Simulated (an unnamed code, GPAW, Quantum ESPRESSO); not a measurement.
# Bands by layer and vacuum level of the (100) face of CsCl-type TiAl (slab Ti3Al2), part 4 of 6

Aim: the bands that angle-resolved photoemission would see on the (100) face of CsCl-type TiAl (slab Ti3Al2), and the vacuum level.

unnamed code, Quantum ESPRESSO 7.5 and GPAW 26.7.0; DFT, PBEsol, plane-wave PAW, default files, scalar-relativistic (the session's first sound run).

So far, work function, upper face (eV): step 2 (relaxing the atoms, PBEsol) 4.07; step 3 (layer-resolved bands, DOS and potential, PBEsol) 4.08; step 5 (Quantum ESPRESSO: planar potential) 4.11.

## 6. Projected DOS and spectra

Level of this step: DFT, PBEsol, plane waves, ultrasoft GBRV pseudopotentials, scalar-relativistic (Quantum ESPRESSO).

projwfc.x splits the states by atom and shell, which the spectra need, since each shell has its own cross section.

projwfc.in reads:

```
&projwfc
  prefix = 'pes'
  outdir = './tmp'
  filpdos = 'pes'
  ngauss = 0
  degauss = 0.01102
  DeltaE = 0.05
  Emin = -27.34
  Emax = 14.66
/
```

On the command line:

```console
OMP_NUM_THREADS=1 mpirun -n 8 projwfc.x -in projwfc.in > projwfc.out
```

What it wrote:

```text
[banner, memory and clock lines left out]
Program PROJWFC v.7.5 starts

          URL

     ./tmp/pes.save/

     IMPORTANT: XC functional enforced from input :
     Exchange-correlation= PBESOL
                           (   1   4  10   8   0   0   0)
     Any further DFT definition will be discarded
     Please, verify this is what you really want

     Check: negative core charge=   -0.000002

     negative rho (up, down):  5.241E-03 0.000E+00

     Gaussian broadening (read from input): ngauss,degauss=   0    0.011020

     Calling projwave ....
     one sub-group per band group will be used

     linear algebra parallelized on   4 procs

  Problem Sizes
  natomwfc =           38
  nx       =           19
  nbnd     =           29
  nkstot   =           28
  npwx     =          749
  nkb      =           72

     Atomic states used for projection
     (read from pseudopotential files):

     state #   1: atom   1 (Ti ), wfc  1 (l=0 m= 1)
     state #   2: atom   1 (Ti ), wfc  2 (l=1 m= 1)
     state #   3: atom   1 (Ti ), wfc  2 (l=1 m= 2)
     state #   4: atom   1 (Ti ), wfc  2 (l=1 m= 3)
     state #   5: atom   1 (Ti ), wfc  3 (l=0 m= 1)
     state #   6: atom   1 (Ti ), wfc  4 (l=2 m= 1)
     state #   7: atom   1 (Ti ), wfc  4 (l=2 m= 2)
     state #   8: atom   1 (Ti ), wfc  4 (l=2 m= 3)
     state #   9: atom   1 (Ti ), wfc  4 (l=2 m= 4)
     state #  10: atom   1 (Ti ), wfc  4 (l=2 m= 5)
     state #  11: atom   2 (Al ), wfc  1 (l=0 m= 1)
     state #  12: atom   2 (Al ), wfc  2 (l=1 m= 1)
     state #  13: atom   2 (Al ), wfc  2 (l=1 m= 2)
     state #  14: atom   2 (Al ), wfc  2 (l=1 m= 3)
     state #  15: atom   3 (Ti ), wfc  1 (l=0 m= 1)
     state #  16: atom   3 (Ti ), wfc  2 (l=1 m= 1)
     state #  17: atom   3 (Ti ), wfc  2 (l=1 m= 2)
     state #  18: atom   3 (Ti ), wfc  2 (l=1 m= 3)
     state #  19: atom   3 (Ti ), wfc  3 (l=0 m= 1)
     state #  20: atom   3 (Ti ), wfc  4 (l=2 m= 1)
[...]
state #  25: atom   4 (Al ), wfc  1 (l=0 m= 1)
     state #  26: atom   4 (Al ), wfc  2 (l=1 m= 1)
     state #  27: atom   4 (Al ), wfc  2 (l=1 m= 2)
     state #  28: atom   4 (Al ), wfc  2 (l=1 m= 3)
[...]
state #  31: atom   5 (Ti ), wfc  2 (l=1 m= 2)
     state #  32: atom   5 (Ti ), wfc  2 (l=1 m= 3)
     state #  33: atom   5 (Ti ), wfc  3 (l=0 m= 1)
     state #  34: atom   5 (Ti ), wfc  4 (l=2 m= 1)
     state #  35: atom   5 (Ti ), wfc  4 (l=2 m= 2)
     state #  36: atom   5 (Ti ), wfc  4 (l=2 m= 3)
     state #  37: atom   5 (Ti ), wfc  4 (l=2 m= 4)
     state #  38: atom   5 (Ti ), wfc  4 (l=2 m= 5)

 k =   0.0000000000  0.0000000000  0.0000000000
==== e(   1) =   -54.24249 eV ====
     psi = 0.478*[#   1]+0.478*[#  29]+0.013*[#  12]+0.013*[#  26]+0.007*[#  11]
          +0.007*[#  25]+0.004*[#  19]+0.001*[#  15]
    |psi|^2 = 1.000
==== e(   2) =   -54.24231 eV ====
     psi = 0.473*[#   1]+0.473*[#  29]+0.022*[#  12]+0.022*[#  26]+0.004*[#  11]
          +0.004*[#  25]
    |psi|^2 = 1.000
==== e(   3) =   -53.90367 eV ====
     psi = 0.927*[#  15]+0.028*[#  12]+0.028*[#  26]+0.007*[#  11]+0.007*[#  25]
          +0.002*[#   5]+0.002*[#  33]
    |psi|^2 = 1.000
==== e(   4) =   -30.70544 eV ====
     psi = 0.476*[#   2]+0.476*[#  30]+0.038*[#  16]+0.005*[#  11]+0.005*[#  25]

    |psi|^2 = 0.999
==== e(   5) =   -30.68914 eV ====
     psi = 0.496*[#   2]+0.496*[#  30]+0.003*[#  11]+0.003*[#  25]+0.001*[#  19]

    |psi|^2 = 0.999
==== e(   6) =   -30.49196 eV ====
     psi = 0.249*[#   3]+0.249*[#   4]+0.249*[#  31]+0.249*[#  32]
    |psi|^2 = 0.999
==== e(   7) =   -30.49196 eV ====
     psi = 0.249*[#   3]+0.249*[#   4]+0.249*[#  31]+0.249*[#  32]
    |psi|^2 = 0.999
==== e(   8) =   -30.49174 eV ====
     psi = 0.249*[#   3]+0.249*[#   4]+0.249*[#  31]+0.249*[#  32]
    |psi|^2 = 0.999
==== e(   9) =   -30.49174 eV ====
     psi = 0.249*[#   3]+0.249*[#   4]+0.249*[#  31]+0.249*[#  32]
    |psi|^2 = 0.999
==== e(  10) =   -30.27911 eV ====
     psi = 0.947*[#  16]+0.020*[#   2]+0.020*[#  30]+0.004*[#  11]+0.004*[#  25]
          +0.002*[#  12]+0.002*[#  26]+0.001*[#   5]+0.001*[#  33]
    |psi|^2 = 0.999
==== e(  11) =   -30.21433 eV ====
     psi = 0.496*[#  17]+0.496*[#  18]+0.001*[#  13]+0.001*[#  14]+0.001*[#  27]
          +0.001*[#  28]
    |psi|^2 = 0.999
==== e(  12) =   -30.21433 eV ====
     psi = 0.496*[#  17]+0.496*[#  18]+0.001*[#  13]+0.001*[#  14]+0.001*[#  27]
          +0.001*[#  28]
    |psi|^2 = 0.999
==== e(  13) =    -6.02413 eV ====
     psi = 0.290*[#  19]+0.240*[#  11]+0.240*[#  25]+0.074*[#   5]+0.074*[#  33]
          +0.023*[#  12]+0.023*[#  26]+0.022*[#  15]+0.003*[#   1]+0.003*[#  29]
          +0.002*[#   2]+0.002*[#  30]
    |psi|^2 = 0.997
==== e(  14) =    -4.53632 eV ====
     psi = 0.306*[#  11]+0.306*[#  25]+0.136*[#   5]+0.136*[#  33]+0.038*[#  12]
          +0.038*[#  26]+0.010*[#   1]+0.010*[#  29]+0.008*[#  16]+0.002*[#   2]
          +0.002*[#  30]
    |psi|^2 = 0.994
==== e(  15) =    -1.81719 eV ====
     psi = 0.269*[#  12]+0.269*[#  26]+0.124*[#   5]+0.124*[#  33]+0.061*[#  20]
          +0.050*[#  19]+0.023*[#   6]+0.023*[#  34]+0.016*[#  15]+0.010*[#   1]
          +0.010*[#  29]+0.010*[#  11]+0.010*[#  25]
    |psi|^2 = 0.998
==== e(  16) =     0.29619 eV ====
     psi = 0.140*[#  12]+0.140*[#  26]+0.120*[#  11]+0.120*[#  25]+0.113*[#   6]
          +0.113*[#  34]+0.098*[#   5]+0.098*[#  33]+0.005*[#  16]+0.003*[#   1]
          +0.003*[#  29]
    |psi|^2 = 0.951
[...]
psi = 0.459*[#  20]+0.142*[#   6]+0.142*[#  34]+0.044*[#   5]+0.044*[#  33]
          +0.015*[#  11]+0.015*[#  25]+0.003*[#  12]+0.003*[#  26]
[...]
psi = 0.546*[#  23]+0.171*[#   9]+0.171*[#  37]
[...]
psi = 0.464*[#   9]+0.464*[#  37]
[...]
psi = 0.362*[#  23]+0.297*[#   9]+0.297*[#  37]
[...]
psi = 0.175*[#   6]+0.175*[#  34]+0.141*[#   5]+0.141*[#  33]+0.052*[#  11]
          +0.052*[#  25]+0.003*[#  12]+0.003*[#  26]+0.002*[#  20]
[...]
psi = 0.243*[#   6]+0.243*[#  34]+0.117*[#   5]+0.117*[#  33]+0.030*[#  11]
          +0.030*[#  25]+0.002*[#  12]+0.002*[#  26]
[...]
psi = 0.228*[#  21]+0.228*[#  22]+0.093*[#   7]+0.093*[#   8]+0.093*[#  35]
          +0.093*[#  36]+0.040*[#  13]+0.040*[#  14]+0.040*[#  27]+0.040*[#  28]

[...]
+0.093*[#  36]+0.040*[#  13]+0.040*[#  14]+0.040*[#  27]+0.040*[#  28]

[...]
+0.028*[#  14]+0.028*[#  27]+0.028*[#  28]
[...]
+0.028*[#  14]+0.028*[#  27]+0.028*[#  28]
[...]
+0.140*[#  36]
[...]
+0.004*[#  26]+0.001*[#  11]+0.001*[#  25]
[...]
psi = 0.249*[#   3]+0.249*[#   4]+0.249*[#  31]+0.249*[#  32]
[...]
psi = 0.249*[#   3]+0.249*[#   4]+0.249*[#  31]+0.249*[#  32]
[...]
+0.002*[#  27]+0.002*[#  28]+0.001*[#  11]+0.001*[#  25]
[...]
psi = 0.498*[#  17]+0.498*[#  18]
[...]
+0.002*[#   2]+0.002*[#  30]
[...]
+0.001*[#  17]+0.001*[#  18]
[...]
+0.002*[#   1]+0.002*[#  29]
[...]
+0.001*[#   4]+0.001*[#  31]+0.001*[#  32]
[...]
+0.004*[#  28]+0.002*[#  12]+0.002*[#  26]
[...]
k =   0.0000000000  0.3333333333  0.0000000000
[...]
psi = 0.249*[#   3]+0.249*[#   4]+0.249*[#  31]+0.249*[#  32]
[...]
psi = 0.498*[#  17]+0.498*[#  18]
[...]
k =   0.0000000000  0.4166666667  0.0000000000
[...]
psi = 0.499*[#  17]+0.499*[#  18]
[...]
psi = 0.350*[#  10]+0.350*[#  38]+0.257*[#  24]
[...]
k =   0.0000000000 -0.5000000000  0.0000000000
[...]
psi = 0.499*[#  17]+0.499*[#  18]
[...]
+0.001*[#   3]+0.001*[#   4]+0.001*[#  31]+0.001*[#  32]
[...]
+0.002*[#   3]+0.002*[#   4]+0.002*[#  31]+0.002*[#  32]
[...]
+0.003*[#   3]+0.003*[#   4]+0.003*[#  31]+0.003*[#  32]
[...]
+0.118*[#  33]+0.086*[#  20]+0.026*[#   6]+0.026*[#  34]
[...]
+0.003*[#   3]+0.003*[#   4]+0.003*[#  31]+0.003*[#  32]
[...]
psi = 0.357*[#  10]+0.357*[#  38]+0.246*[#  24]
[...]
k =   0.0833333333  0.0833333333  0.0000000000
[...]
psi = 0.347*[#  23]+0.300*[#   9]+0.300*[#  37]
[...]
+0.014*[#  12]+0.014*[#  26]+0.002*[#  11]+0.002*[#  25]
[...]
k =   0.0833333333  0.1666666667  0.0000000000
[...]
psi = 0.496*[#  17]+0.496*[#  18]
[...]
k =   0.0833333333  0.2500000000  0.0000000000
[...]
psi = 0.497*[#  17]+0.497*[#  18]
[...]
k =   0.0833333333  0.3333333333  0.0000000000
[...]
psi = 0.498*[#  17]+0.498*[#  18]
[...]
k =   0.0833333333  0.4166666667  0.0000000000
[...]
psi = 0.249*[#   3]+0.249*[#   4]+0.249*[#  31]+0.249*[#  32]
[...]
psi = 0.250*[#   3]+0.250*[#   4]+0.250*[#  31]+0.250*[#  32]
[...]
psi = 0.498*[#  17]+0.498*[#  18]
[...]
+0.002*[#  17]+0.002*[#  18]+0.001*[#   2]+0.001*[#  30]
[...]
+0.004*[#  27]+0.004*[#  28]+0.001*[#   5]+0.001*[#  33]
[...]
+0.010*[#  36]+0.010*[#  37]+0.005*[#   5]+0.005*[#  33]
[...]
k =   0.0833333333 -0.5000000000  0.0000000000
[...]
psi = 0.249*[#   3]+0.249*[#   4]+0.249*[#  31]+0.249*[#  32]
[...]
psi = 0.250*[#   3]+0.250*[#   4]+0.250*[#  31]+0.250*[#  32]
[...]
psi = 0.498*[#  17]+0.498*[#  18]
[...]
+0.009*[#  25]+0.004*[#  17]+0.004*[
[... cut ...]
[...]
+0.002*[#  27]+0.002*[#  28]+0.001*[#  11]+0.001*[#  25]
[...]
k =   0.1666666667  0.4166666667  0.0000000000
[...]
+0.006*[#  28]+0.001*[#  12]+0.001*[#  26]
[...]
+0.004*[#  19]+0.002*[#  12]+0.002*[#  26]
[...]
+0.005*[#  26]+0.002*[#  11]+0.002*[#  25]
[...]
psi = 0.249*[#   3]+0.249*[#   4]+0.249*[#  31]+0.249*[#  32]
[...]
psi = 0.249*[#   3]+0.249*[#   4]+0.249*[#  31]+0.249*[#  32]
[...]
psi = 0.497*[#  17]+0.497*[#  18]
[...]
+0.004*[#  38]+0.002*[#   1]+0.002*[#  23]+0.002*[#  29]
[...]
+0.003*[#  34]+0.001*[#   2]+0.001*[#  30]
[...]
+0.011*[#  25]+0.002*[#  12]+0.002*[#  26]+0.001*[#  23]
[...]
+0.002*[#  11]+0.002*[#  25]
[...]
+0.003*[#  26]+0.002*[#  10]+0.002*[#  38]
[...]
+0.002*[#  10]+0.002*[#  38]
[...]
+0.002*[#  38]+0.001*[#  12]+0.001*[#  26]
[...]
+0.118*[#  36]+0.004*[#   6]+0.004*[#  34]
[...]
k =   0.1666666667 -0.5000000000  0.0000000000
[...]
+0.004*[#  19]
[...]
+0.002*[#  27]+0.002*[#  28]
[...]
+0.001*[#  28]
[...]
+0.001*[#  27]+0.001*[#  28]
[...]
+0.001*[#  27]+0.001*[#  28]
[...]
psi = 0.249*[#   3]+0.249*[#   4]+0.249*[#  31]+0.249*[#  32]
[...]
psi = 0.249*[#   3]+0.249*[#   4]+0.249*[#  31]+0.249*[#  32]
[...]
+0.002*[#  27]+0.002*[#  28]
[...]
psi = 0.497*[#  17]+0.497*[#  18]
[...]
+0.001*[#  32]
[...]
+0.002*[#   2]+0.002*[#  30]+0.002*[#  17]+0.002*[#  18]
[...]
+0.002*[#  30]
[...]
+0.002*[#  32]
[...]
+0.009*[#  28]
[...]
+0.109*[#   5]+0.109*[#  33]+0.015*[#   6]+0.015*[#  34]
[...]
+0.003*[#  36]
[...]
==== e(  22) =     2.66331 eV ====
     psi = 0.180*[#   9]+0.180*[#  37]+0.166*[#   6]+0.166*[#  34]+0.051*[#   5]
[...]
+0.005*[#  28]
    |psi|^2 = 0.942
==== e(  23) =     2.95635 eV ====
     psi = 0.159*[#   7]+0.159*[#   8]+0.159*[#  35]+0.159*[#  36]+0.129*[#  21]
[...]
|psi|^2 = 0.927
==== e(  24) =     3.14142 eV ====
     psi = 0.155*[#   6]+0.155*[#  34]+0.112*[#  21]+0.112*[#  22]+0.079*[#   7]
[...]
|psi|^2 = 0.936
==== e(  25) =     3.28025 eV ====
     psi = 0.269*[#  24]+0.102*[#   7]+0.102*[#   8]+0.102*[#  35]+0.102*[#  36]
[...]
+0.022*[#  38]+0.006*[#  11]+0.006*[#  25]+0.004*[#  12]+0.004*[#  26]
          +0.001*[#  17]+0.001*[#  18]
    |psi|^2 = 0.902
==== e(  26) =     3.52738 eV ====
     psi = 0.200*[#   7]+0.200*[#   8]+0.200*[#  35]+0.200*[#  36]+0.032*[#  23]
          +0.025*[#   5]+0.025*[#  33]+0.018*[#  19]+0.018*[#   9]+0.018*[#  37]
          +0.008*[#  20]+0.006*[#   6]+0.006*[#  34]+0.002*[#  13]+0.002*[#  14]
          +0.002*[#  27]+0.002*[#  28]
    |psi|^2 = 0.965
==== e(  27) =     4.00077 eV ====
     psi = 0.233*[#  10]+0.233*[#  38]+0.091*[#  12]+0.091*[#  26]+0.045*[#  21]
          +0.045*[#  22]+0.025*[#  13]+0.025*[#  14]+0.025*[#  27]+0.025*[#  28]
          +0.009*[#   7]+0.009*[#   8]+0.009*[#  35]+0.009*[#  36]+0.004*[#  11]
          +0.004*[#  25]+0.001*[#   3]+0.001*[#   4]+0.001*[#  31]+0.001*[#  32]

    |psi|^2 = 0.887
==== e(  28) =     4.17103 eV ====
     psi = 0.208*[#  10]+0.208*[#  38]+0.199*[#  24]+0.104*[#  12]+0.104*[#  26]
          +0.005*[#  11]+0.005*[#  25]+0.003*[#   7]+0.003*[#   8]+0.003*[#  35]
          +0.003*[#  36]+0.001*[#  13]+0.001*[#  14]+0.001*[#  27]+0.001*[#  28]

    |psi|^2 = 0.854
==== e(  29) =     4.25353 eV ====
     psi = 0.243*[#  21]+0.243*[#  22]+0.118*[#   7]+0.118*[#   8]+0.118*[#  35]
          +0.118*[#  36]+0.004*[#   6]+0.004*[#  34]
    |psi|^2 = 0.967

 k =   0.2500000000  0.2500000000  0.0000000000
```

This step gave:

* share of occupied states in no projected shell: 0.0387 of the occupied states in the window
* DOS at the Fermi level: 9.477 states/eV/cell

The DOS has structure finer than the step of the table below, so its rows give means over 0.5 eV, whole bins alone (the curve runs from -10.5 to 0.672 eV). Peaks (eV: height): total -2.03: 4.41, -1.23: 4.86, -0.13: 10.7; Ti 3d -1.13: 2.83, -0.13: 8.03; Al 3p -3.93: 0.742, -2.83: 1.78, -2.03: 1.84, -1.33: 1.45; Al 3s -6.93: 0.592, -6.23: 0.72, -5.63: 0.814, -5.23: 0.875; Ti 4s -6.93: 0.279, -2.03: 0.435, -0.03: 1.04.

* holds the states left over by the projection beside any projected weight of its own. Table of DOS by E, zero at the Fermi level; means over each step; values in states/eV/cell:

| E (eV) | total | Ti 3d | Al 3p | Al 3s | Ti 4s | Ti 4p* |
| --- | --- | --- | --- | --- | --- | --- |
| -9.5 | 0 | 0 | 0 | 0 | 0 | 0 |
| -9.0 | 0.0191 | 1.4e-5 | 0.00124 | 0.00905 | 0.00868 | 1.2e-4 |
| -8.5 | 0.341 | 8.4e-4 | 0.0378 | 0.157 | 0.143 | 0.00303 |
| -8.0 | 0.422 | 0.00307 | 0.0804 | 0.185 | 0.148 | 0.00531 |
| -7.5 | 0.471 | 0.00654 | 0.113 | 0.207 | 0.137 | 0.00743 |
| -7.0 | 0.984 | 0.0212 | 0.216 | 0.493 | 0.233 | 0.0201 |
| -6.5 | 0.998 | 0.0452 | 0.253 | 0.500 | 0.180 | 0.0199 |
| -6.0 | 1.23 | 0.0946 | 0.320 | 0.637 | 0.151 | 0.0265 |
| -5.5 | 1.34 | 0.180 | 0.312 | 0.741 | 0.0816 | 0.0293 |
| -5.0 | 1.21 | 0.257 | 0.280 | 0.609 | 0.0413 | 0.0227 |
| -4.5 | 0.962 | 0.197 | 0.378 | 0.257 | 0.118 | 0.0110 |
| -4.0 | 1.15 | 0.194 | 0.575 | 0.169 | 0.203 | 0.0140 |
| -3.5 | 1.16 | 0.194 | 0.649 | 0.0860 | 0.215 | 0.0179 |
| -3.0 | 2.53 | 0.625 | 1.43 | 0.135 | 0.285 | 0.0468 |
| -2.5 | 3.02 | 1.01 | 1.51 | 0.163 | 0.269 | 0.0642 |
| -2.0 | 3.97 | 1.61 | 1.66 | 0.251 | 0.332 | 0.116 |
| -1.5 | 3.14 | 1.73 | 1.03 | 0.0897 | 0.125 | 0.171 |
| -1.0 | 4.16 | 2.63 | 0.911 | 0.0394 | 0.274 | 0.306 |
| -0.5 | 3.89 | 2.91 | 0.349 | 0.0290 | 0.319 | 0.276 |
| 0.0 | 8.90 | 6.78 | 0.370 | 0.134 | 0.827 | 0.792 |

Maxima picked by a test of local sharpness, so broad peaks and shoulders can be missing; peaks within 0.45 eV of a curve's cut are left out. Valence peaks, by row:

| photon energy (eV) | binding energy (eV) | height (% of the maximum within 13 eV) | main shell | its share (%) |
| --- | --- | --- | --- | --- |
| 21.2 | 5.153 | 5.501 | Ti 3d | 82.05 |
| 21.2 | 2.053 | 31.01 | Ti 3d | 95.63 |
| 21.2 | 1.103 | 49.93 | Ti 3d | 98.29 |
| 21.2 | 0.1527 | 100 | Ti 3d | 99.06 |
| 60 | 5.203 | 4.94 | Ti 3d | 75.34 |
| 60 | 2.003 | 30.25 | Ti 3d | 93 |
| 60 | 1.103 | 47.83 | Ti 3d | 97.23 |
| 60 | 0.1527 | 100 | Ti 3d | 98.96 |
| 900 | 8.253 | 8.664 | Al 3s | 63.82 |
| 900 | 6.903 | 20.75 | Al 3s | 72.07 |
| 900 | 5.303 | 27.52 | Al 3s | 76.74 |
| 900 | 3.903 | 14.87 | Al 3s | 33.21 |
| 900 | 2.053 | 46.85 | Ti 3d | 52.4 |
| 900 | 1.153 | 53.77 | Ti 3d | 75.02 |
| 900 | 0.1527 | 100 | Ti 3d | 81.1 |
| 1487 | 8.253 | 15.59 | Al 3s | 62.27 |
| 1487 | 7.703 | 16.76 | Al 3s | 65.33 |
| 1487 | 6.903 | 36.11 | Al 3s | 72.7 |
| 1487 | 6.203 | 40.77 | Al 3s | 78.04 |
| 1487 | 5.653 | 43.7 | Al 3s | 83.14 |
| 1487 | 5.303 | 44.22 | Al 3s | 83.87 |
| 1487 | 3.953 | 21.96 | Al 3s | 40.42 |
| 1487 | 2.053 | 54.96 | Ti 3d | 36.82 |
| 1487 | 1.153 | 53.58 | Ti 3d | 62.07 |
| 1487 | 0.1527 | 100 | Ti 3d | 66.65 |
| 5415 | 8.253 | 37.32 | Al 3s | 53.96 |
| 5415 | 7.703 | 38.84 | Al 3s | 58.47 |
| 5415 | 6.903 | 80.25 | Al 3s | 67.87 |
| 5415 | 6.203 | 86.13 | Al 3s | 76.64 |
| 5415 | 5.703 | 88.17 | Al 3s | 84.79 |
| 5415 | 5.303 | 85.89 | Al 3s | 89.56 |
| 5415 | 3.953 | 42.9 | Ti 4s | 50.57 |
| 5415 | 2.853 | 53.58 | Ti 4s | 55.58 |
| 5415 | 2.053 | 74.23 | Ti 4s | 47.55 |
| 5415 | 1.103 | 48.08 | Ti 4s | 57.86 |
| 5415 | 0.1527 | 100 | Ti 4s | 64.81 |

Spectra as before, but with a recipe of its own (widths, and in some runs the light), which changes peak heights and what is resolved: Gaussian 0.35 eV, Lorentzian 0.05 eV plus 0 times the binding energy, unpolarised light, analyser at 60°, emission 60° from the normal, Fermi edge at 20 K; some photon energies differ too.

(Continued in part 5 of 6.)

[Logs are printed without paths, hosts, clocks, repeated set-up lines and the standing remarks that a program may print on its own settings, such as how far it seeks lower states.]

[Hosts, paths, dates, database ids (printed as entryN), source tags and the programs' standing remarks are cut or masked in the printed files.]

[Maps of the electrostatic potential energy from the unnamed code leave out the sawtooth potential of an applied field or a dipole correction, so their vacuum need not be flat; work functions include it.]
